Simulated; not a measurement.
# H_Al (+1) in a 64-atom cell of AlH3 (R-3c), part 2 of 2

One charge state (+1) of a antisite in AlH3 (R-3c), run in a cell of 64 host atoms with 1 Al taken out and 1 H put in.

Plane-wave PAW DFT, r2SCAN; relaxation and single points of a defect supercell at fixed charge in a uniform background.

So far: The starting structure; Relaxation, r2SCAN.

In doubt: warnings of the run leave room for a lower electronic state (step 2), so energies may not be the lowest and differences between runs may mislead.

**2. Relaxation, r2SCAN (continued)**

Level of this step: plane-wave PAW DFT, r2SCAN; relaxation of all atoms of a defect supercell at fixed charge in a uniform background; PAW set soft_1.

Relaxation path (22 of 36):

```tsv
step	energy less that of the first step (eV)	largest force component (eV/Å)
1	0.0000	1.1541
3	-2.0307	2.2358
4	-2.6559	1.0915
6	-3.5617	0.9047
8	-5.1381	3.0565
9	-6.1345	1.0678
11	-6.8792	0.3290
13	-7.0129	0.7252
14	-7.0958	0.1918
16	-7.3526	0.4874
18	-7.7457	0.5560
19	-7.8418	0.2478
21	-7.8884	0.0955
23	-7.9125	0.2330
24	-7.9417	1.0573
26	-8.2223	1.2820
28	-8.5703	0.4076
29	-8.5152	0.3791
31	-8.5962	0.1493
33	-8.6127	0.0570
34	-8.6131	0.0308
36	-8.6134	0.0053
```

Relaxation steps 29, 31 were tried and not accepted.

The atoms that moved most (Å, from the sites as typed, ahead of the random displacement, the mean shift of all atoms taken out):

```tsv
atom	dx	dy	dz	length
H13	-0.030	2.242	-0.138	2.247
H43	-1.808	-1.195	0.074	2.168
H58	-0.868	1.369	0.609	1.732
H28	0.028	0.092	-0.511	0.520
H38	0.074	0.316	0.325	0.459
H56	-0.195	-0.265	0.292	0.440
Al41	0.218	-0.253	0.148	0.365
H47	0.135	-0.258	0.086	0.304
```

The largest force component ends at 0.0053 eV/Å, within the tolerance of 0.01 eV/Å. The energy fell by 8.61 eV, counted from the randomly displaced start.

Neighbours of H58 at the end:

```tsv
atom	distance (Å)
H56	0.760
H21	2.100
H23	2.158
H38	2.174
Al49	2.178
H13	2.262
H51	2.347
H28	2.411
```

Among the atoms that came to bonding distance: H43–H28 0.76 Å (from 2.42); H38–H13 0.76 Å (from 2.42); H56–H58 0.76 Å (from 1.71).

**3. Single point on the relaxed structure**

The relaxed structure is kept and the sampling changed to a 2×2×2 shifted mesh. This run also reports how far each state near the gap is spread, and the spin density at the nuclei.

The sampling is now a 2×2×2 shifted mesh.

The input, qp1_M1.point/input.yaml:

```yaml
crystal:
  checkpoint: "../qp1_M1.relax_smeared.run"
  host: checkpoint
total_charge: 1
basis:
  ecutwfc: 500
  xc_grid: 2
hamiltonian:
  xc: r2scan
  pseudopotentials: { kind: paw, paw: { folder: soft_1 } }
kpoints:
  mp_grid: { grid: [2, 2, 2], shift: [0.5, 0.5, 0.5] }
magnetization:
  spin_polarized: true
  initial_magnetization: 1
  spin_locking: { lock_magnetization: hard }
scf:
  occupations: { method: fermi_dirac, width: 0.01 }
  max_iter: 60
output:
  forces: true
  eigenvalues: true
  charged_corrections:
    epsilon: [5.03, 5.03, 5.22]
    static_epsilon: [11.55, 11.55, 14.49]
    defect_position: [0.5, 0.5, 0.5]
  eigenstates: { localisation: true }
  populations: true
  efg: {}
  band_densities: [{ bands: [v1, v1] }, { bands: [c1, c1] }]
  write_density: true
  write_potential: true
  volumetric_format: npy
  elf: true
checkpoint:
  read: "../qp1_M1.relax_smeared.run"
  write: "../qp1_M1.point.run"
  compress: false
  write_wavefunctions: false
  write_every: 100000
```

Started as:

```bash
$ dft run input.yaml --threads 4 --pin off --max-ram 7536MiB --backend cpu --events-out ev --progress --plain --runs-dir out
```

Numbers of over 12 decimals in the logs are rounded to 6 here.

The log of the run:

```text
[...]
crystal.checkpoint: the structure is that of <dir>, a `relax` run, at its step 36: its result, under r2scan at a charge of 1 e; 64 atoms read, 0 with a starting moment; crystal.structure_sha256 for this input is
[...]
Crystal: 64 atoms, lattice volume = 533.133 Å³
Basis set: ecut = 500 eV, 13517 PW (Γ), exchange–correlation on 144×144×144 points (8 copies of the dense FFT grid, shifted against one another)
Bands: 111, of which v1, the nominal top of the filled ones, is band 47 counted from 1 (46 counted from 0)
Symmetry: 1 space group operations
[...]
k-points: 4 of 8 (time reversal used)
[...]
Stability of the state it starts from, as read at its close in the collinear treatment: not read, because the mixer in use, unlike msr1, does not test its closes by its own steps (another_mixer); its run was given moments
Starting moments: Σ|m| = 1 μB on 64 of 64 sites; this step starts from the density that it was given
[...]
SCF iter  13: F=-8890.693341 eV  HF=-8890.693341 eV  |F-HF|=1.54e-9  |Δ(HF+E_count)|=   5.39e-9  Δρ=3.64e-7 (↑3.64e-7 ↓2.88e-7)  dr2=1.97e-9  dr2_τ=1.27e-11  dr2_m=5.95e-11  M=1.000 μB ∫|m|=1.090 μB  ethr=9.22e-12  ⟨swp⟩=7.1  Hψ=3003  notcnv=0
SCF 1 converged in 13 iterations: F = -8890.693341 eV  dr2 = 1.97e-9
[...]
this state was not tested for a lower state beside it, because the mixer in use, unlike msr1, does not test its closes by its own steps (another_mixer; see scf.mixing.algorithm and scf.lower_state_search)
SCF converged after 13 iterations
Magnetization: 1.0000 μB (47.0000 up, 46.0000 down)
Absolute magnetization: 1.0907 μB (∫|ρ↑−ρ↓|, with the PAW one-centre terms)
[...]
Per-site moments (μB) at R_I (Å): [(0.011929, 0.706429), (0.00393177, 0.683911), (0.00194339, 0.701623), [... 61 left out ...]
Free energy (F): -8890.693341 eV
[...]
Internal energy: -8890.693341 eV  (E = F + TS)
E sigma→0 (E₀):  -8890.693341 eV
Fermi energy:    4.412464 (↑ 4.687964, ↓ 2.615544) eV
[...]
--- Forces (eV/Å), atoms counted from 1 ---
  atom   1  Al    -0.01565995     0.00882252    -0.03778419
  atom   2  Al    -0.00260515     0.04868319     0.00614406
  [... 10 atoms left out ...]
  atom  13  H     -0.02787740    -0.05928444     0.06431499
  [... 3 atoms left out ...]
  atom  17  Al     0.04806503    -0.01384054     0.06225877
  [... 5 atoms left out ...]
  atom  23  H      0.03735575     0.02896766     0.01748162
  [... 3 atoms left out ...]
  atom  27  H      0.00694272    -0.04140641    -0.01268839
  atom  28  H     -0.00025755     0.02408688     0.01290365
  [... 9 atoms left out ...]
  atom  38  H      0.00882570    -0.06757493    -0.03200304
  [... 4 atoms left out ...]
  atom  43  H      0.01546077     0.01618301    -0.01855439
  [... 8 atoms left out ...]
  atom  52  H     -0.02548798     0.05963169     0.00506910
  [... 3 atoms left out ...]
  atom  56  H      0.02575569    -0.00774053    -0.07847959
  [... 1 atom left out ...]
  atom  58  H      0.05278791    -0.06272514     0.07810478
  [... 6 atoms left out ...]
  max |Σ_I F_I| component: 5.71e-5 eV/Å
--- PAW observables at the nuclei: V_zz in 10²¹ V/m², potentials from the cell's mean, atoms counted from 1 ---
  [... 24 lines on atoms farther from the defect left out ...]
  atom  13  H  V_zz =    +2.743496   η = 0.1059   by run symmetry: allowed
            electrostatic potential = -36.610305 V   contact ρ = 3.005462 e/Å³   contact ρ_s (e/Å³): all electrons +0.001320, valence +0.001385
  [... 6 lines on atoms farther from the defect left out ...]
  atom  17  Al V_zz =    -2.784880   η = 0.0561   by run symmetry: allowed
[...]
atom  23  H  V_zz =    +0.948714   η = 0.0172   by run symmetry: allowed
[...]
atom  27  H  V_zz =    +1.246146   η = 0.1856   by run symmetry: allowed
[...]
atom  28  H  V_zz =    +2.665346   η = 0.0809   by run symmetry: allowed
[...]
atom  38  H  V_zz =    +2.791879   η = 0.1465   by run symmetry: allowed
[...]
atom  43  H  V_zz =    +2.801466   η = 0.1017   by run symmetry: allowed
[...]
atom  52  H  V_zz =    +1.144397   η = 0.2108   by run symmetry: allowed
[...]
atom  56  H  V_zz =    +2.792999   η = 0.1687   by run symmetry: allowed
[...]
atom  58  H  V_zz =    +2.785313   η = 0.0620   by run symmetry: allowed
[...]
F Makov-Payne    = n/a  (the rows are of the electrons' constant alone; dft place-levels tells what screens the charge)
[...]
--- Band table (eV; the first three rows and the last of 8) ---
[...]
[... further k-points left out ...]
--- Löwdin populations: 64 sites ---
  site symbol       q [e]    m [muB]
     0     Al      2.2092     0.0648
     1     Al      2.2021     0.0179
  [... 10 atoms left out ...]
    12      H      0.9129    -0.0001
  [... 3 atoms left out ...]
    16     Al      2.3161     0.0289
  [... 5 atoms left out ...]
    22      H      1.2731     0.0032
  [... 3 atoms left out ...]
    26      H      1.2357    -0.0021
    27      H      0.9222     0.0035
  [... 9 atoms left out ...]
    37      H      0.9506     0.0046
  [... 4 atoms left out ...]
    42      H      0.9616     0.0003
  [... 8 atoms left out ...]
    51      H      1.2412    -0.0014
  [... 3 atoms left out ...]
    55      H      0.9536     0.0011
  [... 1 atom left out ...]
    57      H      0.9108     0.0057
  [... 6 atoms left out ...]
  spilling = 0.009910 (of n_electrons = 93.000000)
--- Band densities, each state counted as filled ---
  window                                       electrons  max residual (eV)  cut levels
  bands: [v1, v1]                    1.000000 + 1.000000             3.2e-4           0
  bands: [c1, c1]                    1.000000 + 1.000000             3.7e-4           0
```

It took 95 s on 4 threads of Arm Neoverse V1, shared host; peak memory 2.2 GiB; 6 min of CPU time.

Reading the cycles: dr2 is the Hartree energy of the density residual (eV), the measure of convergence; HF is the Harris–Foulkes estimate of the energy, which meets the free energy F at convergence.

Under r2SCAN at a 2×2×2 shifted mesh the largest force component on this structure is 0.28 eV/Å, so it isn't at rest in these settings.

States next to the filling edge at the first k-point, on the run's own zero (eigenstates.tsv). The participation number counts the atoms that a state is spread over, of 64; bands count from 0.

```tsv
spin	band	energy (eV)	occupation	participation	largest share on	share
down	40	-0.046	1.00	30.7	H61	0.07
down	41	0.006	1.00	26.2	H62	0.08
down	42	0.499	1.00	30.0	H39	0.06
down	43	0.558	1.00	28.8	H15	0.07
down	44	0.628	1.00	22.1	H23	0.11
down	45	0.731	1.00	12.0	H23	0.25
down	46	4.324	0.00	47.5	Al41	0.04
down	47	5.040	0.00	54.5	Al9	0.04
down	48	5.142	0.00	57.3	Al42	0.03
down	49	5.235	0.00	55.5	H47	0.03
down	50	5.595	0.00	46.7	Al25	0.05
up	41	-0.028	1.00	26.6	H62	0.07
up	42	0.479	1.00	30.2	H39	0.06
up	43	0.537	1.00	29.0	H15	0.07
up	44	0.606	1.00	22.1	H23	0.11
up	45	0.711	1.00	12.2	H23	0.25
up	46	4.102	1.00	44.8	Al41	0.05
up	47	4.875	0.00	50.8	Al9	0.05
up	48	5.020	0.00	55.9	Al41	0.04
up	49	5.140	0.00	57.3	H47	0.03
up	50	5.414	0.00	43.1	Al41	0.05
up	51	5.599	0.00	51.5	Al9	0.04
```

Löwdin populations of the atoms near the centre, and their excess over far atoms of the same element, which can also hold differences between inequivalent host sites (the log counts sites from 0):

```tsv
atom	distance from the centre (Å)	electrons	excess
H28	1.39	0.922	-0.318
H13	1.57	0.913	-0.327
H23	1.68	1.273	0.033
H58	1.74	0.911	-0.329
H43	1.76	0.962	-0.278
H56	1.80	0.954	-0.286
H38	1.82	0.951	-0.289
Al17	3.07	2.316	0.102
```

The atoms' spheres hold 0.22 of the 1 μB, none over 0.02 μB.

Isotropic hyperfine couplings from the contact spin densities (Fermi contact term with core polarisation, no dipolar part), the largest:

```tsv
atom	isotope	distance from the centre (Å)	contact spin density (e/Å³)	A (MHz)
Al9	27Al	3.47	2.27	392.8
Al41	27Al	3.57	2.24	386.7
Al34	27Al	4.38	2.15	371.2
Al26	27Al	4.64	1.83	317.0
Al57	27Al	5.46	1.76	304.8
Al10	27Al	4.37	1.72	296.8
Al1	27Al	5.43	1.71	295.7
Al42	27Al	4.67	1.70	292.8
Al18	27Al	4.43	1.68	289.4
Al50	27Al	4.64	1.47	254.1
```

Spin density in the ac plane at fractional y = 0.500, through the centre, with atoms of H and Al within 0.45 Å of it.

Ten even steps from '_' (-0.10 × 1e-2 e/Å³) to '@' (1.39 × 1e-2 e/Å³), each cell a mean:
```
----==--..__________::--------++==..__________::====
######++--..__________::++**####**--..________..--++
##@@@@##==....________..::++%%@@##--..__________..--
--++##**==::..__________..::==++++--..____....____..
....::--::......______________........______....____
______________......________________________________
______________....::::..__....____________....______
______________....::::..............____....::::....
..______............::..........::....__..::--++==--
--::..____......................::::......::==****==
--==::______......................::....__..==**++--
::--==::______..........................__..::++++--
----==--..______..........................__..--====
========::__________..........____........____..--==
--====--::..________________......____......____..::
..::::::....________________..::....______....______
____________________________..::----..______________
______________________________..--==::..____________
________________________________..::::....__________
____........______..______________..........::::....
..____......____....::::....__________....::--==--::
::..______....__..::::::::::..__________..::==++++--
::::..__________..::--::::::::..__________..--++==--
::::--..__________..----::::----::__________::====--
```
Columns run along a (9.4 Å), rows up along c (9.4 Å). Atoms in or near the plane, at fractional coordinates: H at (0.58, 0.33), Al at (0.00, 0.00), H at (0.38, 0.20), Al at (0.00, 0.50), H at (0.36, 0.65), H at (0.67, 0.28), H at (0.41, 0.72), Al at (0.50, 0.01), H at (0.87, 0.20), H at (0.87, 0.69).

Valence density in the ac plane at fractional y = 0.500, through the centre, with atoms of H and Al within 0.45 Å of it. It is the smooth field of the valence electrons, not physical close to the nuclei.

Values in e/Å³, 13 rows by 16 columns, each cell a mean:
```
0.1 0.1 0.1 0.1 0.1 0.1 0.2 0.1 0.1 0.1 0.1 0.1 0.1 0.1 0.2 0.1
0.2 0.3 0.1 0.1 0.0 0.1 0.1 0.1 0.2 0.3 0.1 0.1 0.0 0.1 0.1 0.1
0.1 0.4 0.3 0.1 0.1 0.2 0.2 0.1 0.1 0.3 0.2 0.1 0.1 0.2 0.1 0.1
0.1 0.1 0.2 0.1 0.1 0.5 1.3 0.5 0.1 0.1 0.1 0.1 0.1 0.3 0.6 0.2
0.1 0.1 0.1 0.0 0.0 0.2 0.7 0.4 0.1 0.0 0.0 0.0 0.1 0.1 0.4 0.3
0.1 0.1 0.1 0.1 0.1 0.1 0.1 0.1 0.0 0.0 0.0 0.0 0.1 0.1 0.2 0.1
0.1 0.1 0.1 0.1 0.1 0.1 0.1 0.0 0.0 0.0 0.0 0.0 0.1 0.1 0.2 0.1
0.2 0.2 0.1 0.1 0.1 0.1 0.1 0.1 0.1 0.1 0.0 0.0 0.0 0.1 0.1 0.1
0.2 0.4 0.2 0.1 0.1 0.1 0.1 0.1 0.3 0.6 0.4 0.1 0.1 0.1 0.1 0.1
0.1 0.3 0.3 0.1 0.1 0.3 0.3 0.1 0.1 0.5 0.8 0.3 0.1 0.3 0.3 0.1
0.1 0.1 0.1 0.1 0.1 0.2 0.6 0.3 0.1 0.1 0.1 0.1 0.1 0.2 0.5 0.3
0.1 0.1 0.1 0.0 0.1 0.1 0.2 0.3 0.2 0.1 0.1 0.0 0.1 0.1 0.2 0.2
0.1 0.2 0.1 0.1 0.1 0.1 0.2 0.1 0.1 0.1 0.1 0.1 0.1 0.2 0.2 0.1
```
Columns run along a (9.4 Å), rows up along c (9.4 Å). Atoms in or near the plane, at fractional coordinates: H at (0.58, 0.33), Al at (0.00, 0.00), H at (0.38, 0.20), Al at (0.00, 0.50), H at (0.36, 0.65), H at (0.67, 0.28), H at (0.41, 0.72), Al at (0.50, 0.01), H at (0.87, 0.20), H at (0.87, 0.69).

ELF in the ac plane at fractional y = 0.500, through the centre, with atoms of H and Al within 0.45 Å of it. It is the smooth field of the valence electrons, not physical close to the nuclei.

Ten even steps from '0' (0.07 × 1e-1) to '9' (9.97 × 1e-1), each cell a mean:
```
00133201466300002210147640
11111100245321111100024542
47631000012124653100001212
58973000110014886300021001
38997202786203899610277510
16999404999830599830399971
01588503999982158840179996
20024201799996013310048998
31000000279998200000014898
31110001115886100000011355
01332014531121000001222100
10232014885100000001455300
00122102698200000001366520
22111000366201210000134431
57631000122115764100001112
69973001221017999610232001
49997103775105999951488510
16999303899721799982399961
01688401799961169983179995
20024200489994002541038998
31000000148985100000014797
22221000113553111000011244
01453101221000123200233200
20354201454101023310256510
```
Columns run along a (9.4 Å), rows up along c (9.4 Å). Atoms in or near the plane, at fractional coordinates: H at (0.58, 0.33), Al at (0.00, 0.00), H at (0.38, 0.20), Al at (0.00, 0.50), H at (0.36, 0.65), H at (0.67, 0.28), H at (0.41, 0.72), Al at (0.50, 0.01), H at (0.87, 0.20), H at (0.87, 0.69).

From the caveats of place-levels on the r2SCAN run of this state at a 2×2×2 shifted mesh, each cut to its opening words:

- charge +1 (1 μB): it parts from the run at its places by a charge that spreads by about 3.1 Å along one vector (1.3 Å or more is wide), by its potential at epsilon [5.03, 5.03, [...]
- charge +1 (1 μB): its alignment with the host at atomic sites is doubtful: the mean over the far sites moves by +0.0734 eV from their farther parts to their nearer, more than [...]
- charge +1 (1 μB): its alignment with the host at atomic sites is doubtful: the bonds of the host's hydrogens, which are not read, differ in the charged cell from the host's by [...]
- charge +1 (1 μB): the host's ions (past the first shell or, of a walk that freed a part, those that it held) aren't shown at rest: they stand up to 0.295 Å off their sites, 2.13 [...]
- charge +1 (1 μB): its displacements don't fall off away from the defect: farther atoms stand 0.056 Å off the host's places
- charge +1 (1 μB): its moments are held at its close (magnetization.spin_locking), by a field of 0.088 eV a Bohr magneton, and its energy and levels are of the state that this [...]
- charge +1 (1 μB): flagged: stability check not made

**4. Results**

```
charge                                                                 : +1
total moment                                                           : 1.00 μB, locked in the input
energy gained in the first finished relaxation of this state as set up : 8.61 eV, from the randomly displaced start
largest displacement from the ideal sites                              : 2.25 Å
neighbours of H58                                                      : H 0.76, H 2.10, H 2.16, H 2.17, Al 2.18, H 2.26 Å
move of H58 off its site                                               : 1.73 Å
states at the filling edge                                             : highest filled above lowest empty
```

At charge +1 the cell relaxes by 8.61 eV from its start (a figure that depends in part on that start) in its first finished relaxation; after the last one (r2SCAN) atoms stand up to 2.25 Å from the ideal sites. place-levels (r2SCAN) holds charge +1 at 1 μB, and puts (+1/−1) at 2.54 eV above the valence top, with a gap of 3.05 eV. The energy fell by 8.613 eV from the randomly displaced start; against the sites as typed, H13 ends farthest off, by 2.25 Å, once the mean shift is taken out. H58 ends 1.74 Å from where it was put, so the defect's name tells the start alone. Against a neutral run at the same places, place-levels reads the difference in charge as wide (3.12 Å where it is widest against the cell, wide from 1.26 Å); the carrier so read can be that of either run. Under r2SCAN at a 2×2×2 shifted mesh, the highest filled level lies above the lowest empty one, over k-points or spin channels, under a smearing of 0.01 eV. Under r2SCAN the spin or a carrier reads as spread out; as far as it is, those hyperfine couplings shrink as the cell grows and aren't those of a centre alone. Keep in mind: the images are only 8.9 Å apart; r2SCAN makes the gap too small and tends to spread out bound carriers; force components of up to 0.28 eV/Å remain in a run at the final settings.

[Logs are printed without paths, hosts, clocks, repeated set-up lines and the standing remarks that a program may print on its own settings, such as how far it seeks lower states.]

[Hosts, paths, dates, database ids (printed as entryN), source tags and the programs' standing remarks are cut or masked in the printed files.]

[A defect's name tells the site on which it was built; relaxed atoms can leave that site.]

[For some hosts the program warned that the k-mesh of the response run may be too coarse for force constants and the static dielectric constant; such warnings are not shown here.]
